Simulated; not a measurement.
# Collinear magnetic orders of Fe3Co, part 2 of 2

Aim: find out whether Fe3Co carries moments, and which collinear order costs least.

Plane-wave spin-polarised DFT; first run at PBEsol; each input names its own settings.

So far, largest site moment (μB): step 2 (order 1, typed as ferro ++++) 2.60; step 3 (order 2, typed as antiferro q=(0,0,1/2) +−+−+−+−) 2.49.

In doubt: couplings from runs with rigid moments are approximate, which bears on exchange couplings and what follows from them.

### 5. Order 4, typed as antiferro q=(1/2,1/2,0) +−+−+−+−

Level of this step: PBEsol; plane-wave spin-polarised DFT, collinear, default PAW files, self-consistent single point.

This order needs a doubled cell of 8 atoms.

This run holds the same structure in another cell (a 4.024 → 8.047 Å, b 4.024 → 5.690 Å, c 5.655 → 2.828 Å, γ 90.0 → 45.0°).

input.yaml reads:

```yaml
crystal:
  lattice:
    - [8.04715889, 0.0, 0.0]
    - [4.023579445, 4.023579445, 0.0]
    - [0.0, 0.0, 2.82770517]
  atoms:
    - { symbol: Fe, position: [0.0, 0.5, 0.0], spin: 2.8 }
    - { symbol: Fe, position: [0.5, 0.5, 0.0], spin: -2.8 }
    - { symbol: Fe, position: [0.25, 0.0, 0.5], spin: 2.8 }
    - { symbol: Fe, position: [0.75, 0.0, 0.5], spin: -2.8 }
    - { symbol: Fe, position: [0.75, 0.5, 0.5], spin: 2.8 }
    - { symbol: Fe, position: [0.25, 0.5, 0.5], spin: -2.8 }
    - { symbol: Co, position: [0.0, 0.0, 0.0], spin: 2.0 }
    - { symbol: Co, position: [0.5, 0.0, 0.0], spin: -2.0 }
magnetization:
  spin_polarized: true
kpoints:
  mp_grid: { grid: [6, 12, 16] }
hamiltonian:
  xc: pbesol
scf:
  occupations: { method: fermi_dirac, width: 0.1 }
  lower_state_search: "off"
checkpoint:
  write: ground.run
  compress: false
  write_wavefunctions: false
  write_every: 100000
```

On the command line:

```console
$ dft run input.yaml --threads 2 --pin off --max-ram 5120MiB --backend cpu --events-out ev --progress --plain --runs-dir out
```

Numbers of over 12 decimals in the logs are rounded to 6 here.

The log of the run:

```text
Engine: dft, aarch64-unknown-linux-gnu
Pseudopotentials: kind: paw
Pseudopotential: Fe, paw, valence charge 16, recommended cutoff 420 eV (normal), Fe.paw
Pseudopotential: Co, paw, valence charge 17, recommended cutoff 420 eV (normal), Co.paw
Functional definition: PBEsol
  exchange = pbesol_x
  correlation = pbesol_c
Crystal: 8 atoms, lattice volume = 91.557 Å³
Basis set: ecut = 420 eV, 1845 PW (Γ)
Bands: 91, of which v1, the nominal top of the filled ones, is band 65 counted from 1 (64 counted from 0)
Symmetry: 4 space group operations
[...]
SCF iter  37: F=—  HF=-36877.469085 eV  |F-HF|=—  |Δ(HF+E_count)|=   3.76e-4  Δρ=7.50e-4 (↑7.50e-4 ↓7.50e-4)  dr2=1.19e-3  dr2_m=1.83e-4  M=0.000 μB ∫|m|=15.644 μB  β_m=1.00  ethr=5.59e-8  ⟨swp⟩=2.4  Hψ=35209  notcnv=0  defer=1942
SCF iter  38: F=—  HF=-36877.469353 eV  |F-HF|=—  |Δ(HF+E_count)|=   2.68e-4  Δρ=7.70e-4 (↑7.70e-4 ↓7.70e-4)  dr2=1.23e-3  dr2_m=1.96e-4  M=0.000 μB ∫|m|=15.589 μB  β_m=0.01  ethr=5.59e-8  ⟨swp⟩=2.1  Hψ=33567  notcnv=0  defer=1942
Error: SIGTERM received: cancelled by the caller after 38 completed SCF iterations
```

Run time: 6.2 min. Hardware: 2 threads of Arm Neoverse V1, shared host; peak memory 2 GiB.

Residual by cycle:

cycle, log10 residual and a bar from the least value:
```
        1        0.8 ##############################
        4       -0.4 ######################
        8       -2.5 ########
       11       -0.5 #####################
       14       -2.6 #######
       18       -1.8 #############
       21       -2.4 #########
       25       -3.0 #####
       28       -3.7 
       31       -3.2 ###
       35       -2.8 ######
       38       -2.9 #####
```

The run was cut off at its time limit.

After 38 cycles the residual stands at 0.0012.

The program's message: “Error: SIGTERM received: cancelled by the caller after 38 completed SCF iterations”

### 6. Order 5, typed as antiferro q=(0,1/2,0) +−+−+−+−

The density is converged from the given moments; the state reached depends on that start.

This order needs a doubled cell of 8 atoms.

This run holds the same structure in another cell (b 4.024 → 8.047 Å, c 5.655 → 2.828 Å).

input.yaml, the sections that differ from step 5:

```yaml
crystal:
  lattice:
    - [4.023579445, 0.0, 0.0]
    - [0.0, 8.04715889, 0.0]
    - [0.0, 0.0, 2.82770517]
  atoms:
    - { symbol: Fe, position: [0.5, 0.25, 0.0], spin: 2.8 }
    - { symbol: Fe, position: [0.5, 0.75, 0.0], spin: -2.8 }
    - { symbol: Fe, position: [0.5, 0.0, 0.5], spin: 2.8 }
    - { symbol: Fe, position: [0.5, 0.5, 0.5], spin: -2.8 }
    - { symbol: Fe, position: [0.0, 0.25, 0.5], spin: 2.8 }
    - { symbol: Fe, position: [0.0, 0.75, 0.5], spin: -2.8 }
    - { symbol: Co, position: [0.0, 0.0, 0.0], spin: 2.0 }
    - { symbol: Co, position: [0.0, 0.5, 0.0], spin: -2.0 }
kpoints:
  mp_grid: { grid: [12, 6, 16] }
# magnetization, hamiltonian, scf, checkpoint: as in step 5
```

The log of the run:

```text
[...]
Crystal: 8 atoms, lattice volume = 91.557 Å³
Basis set: ecut = 420 eV, 1795 PW (Γ)
Bands: 91, of which v1, the nominal top of the filled ones, is band 65 counted from 1 (64 counted from 0)
Symmetry: 4 space group operations
[...]
k-points: 252 of 1152 (time reversal used)
[...]
Starting moments: Σ|m| = 20.8 μB on 8 of 8 sites
[...]
Per-site moments (μB) at R_I (Å): [(2.201576, 1.014304), (-2.201576, 1.014304), (2.441458, 1.014304), (-2.441458, 1.014304), (2.475544, 1.014304), (-2.475544, 1.014304), (1.394061, 1.014304), (-1.394061, 1.014304)]
Free energy (F): -36878.154879 eV
[...]
Internal energy: -36877.829249 eV  (E = F + TS)
E sigma→0 (E₀):  -36877.992064 eV
Entropy (-TS):   -0.325630 eV (-40.704 meV/atom)
Fermi energy:    18.306633 eV
[...]
[key lines of the parts left out:]
SCF converged after 21 iterations
Magnetization: 0.0000 μB (65.0000 up, 65.0000 down)
```

It took 3.7 min on 2 threads; peak memory 2.2 GiB; 7.3 min of CPU time.

The run ends antiferromagnetic, with moments up to 2.48 μB, 134 meV an atom above the first run in free energy.

### 7. Ranking

Lowest of the starts tried; no proof of the ground state. Ranking, by row:

| typed order | final state | order kept | energy over the lowest (meV an atom) | energy (meV a magnetic atom) | largest moment (μB) | net moment (μB a cell) | atoms |
| --- | --- | --- | --- | --- | --- | --- | --- |
| ferro ++++ | ferromagnetic | yes | 0 | 0 | 2.598 | 9.178 | 4 |
| antiferro q=(0,1/2,0) +-+-+-+- | antiferromagnetic | yes | 134 | 134 | 2.476 | 0 | 8 |
| antiferro q=(0,0,1/2) +-+-+-+- | antiferromagnetic | yes | 211.7 | 211.7 | 2.492 | 0 | 8 |

### 8. Check by the couplings

Couplings from a run on the lowest state (rigid moments), the nearest shells, then any above a tenth of the largest J:

| pair | distance (Å) | mean J (meV) | range within the shell (meV) |
| --- | --- | --- | --- |
| Fe–Fe | 2.46 | 25.3 | 0 |
| Co–Fe | 2.46 | 29.2 | 0 |
| Fe–Fe | 2.83 | 6.58 | 3.2 |
| Co–Co | 2.83 | 1.90 | 0 |
| Co–Fe | 2.85 | 4.34 | 0 |
| Fe–Fe | 2.85 | 4.37 | 0 |
| Co–Fe | 4.01 | 0.474 | 0 |
| Fe–Fe | 4.01 | 0.428 | 0 |

With E = −Σ J e·e over ordered pairs, summed pair by pair out to 6.33 Å, the orders cost (meV a magnetic atom):

| typed order | self-consistent | from the couplings |
| --- | --- | --- |
| ferro ++++ | 0.0 | 0.0 |
| antiferro q=(0,1/2,0) +-+-+-+- | 134.0 | 120.8 |
| antiferro q=(0,0,1/2) +-+-+-+- | 211.7 | 217.0 |

### 9. Summary of results

| Property | Result |
| --- | --- |
| lowest state found | ferromagnetic (typed ferro ++++) |
| largest site moment in that state | 2.60 μB |
| net moment a cell in that state | 9.18 μB |
| next state | antiferromagnetic, 134 meV a magnetic atom higher |

Of the runs that finished, the ferromagnetic state from the start «ferro ++++» lies lowest, with moments up to 2.60 μB, 134 meV a magnetic atom below the next, an antiferromagnetic state. The couplings rank the orders as the self-consistent runs do; the largest miss is 13.2 meV, on an order at 134 meV. Not in the ranking, since the run did not finish: «antiferro q=(0,0,1/2) +−+−−+−+» and «antiferro q=(1/2,1/2,0) +−+−+−+−».

**Limits.** Only free energies at a smearing of 0.1 eV are compared; with states at the Fermi level the differences shift at zero width. Only 3 distinct collinear end states were compared; further patterns, canted and longer-period orders are not in the ranking. The cell is a computed entry of a database, at its computed volume; whether it is the phase that this substance takes at low temperature was not checked, so the results belong to this structure alone. The program's own search for lower states was off in the run that this rests on.

[Logs and program files are shortened in this print: banners, set-up blocks, solver, clock and traceback lines can be left out without a mark of their own.]

[Logs are printed without paths, hosts, clocks, repeated set-up lines and the standing remarks that a program may print on its own settings, such as how far it seeks lower states.]

[Hosts, paths, dates, database ids (printed as entryN), source tags and the programs' standing remarks are cut or masked in the printed files.]

[Where a cell is said to come from a database of computed structures, the database is the Materials Project.]
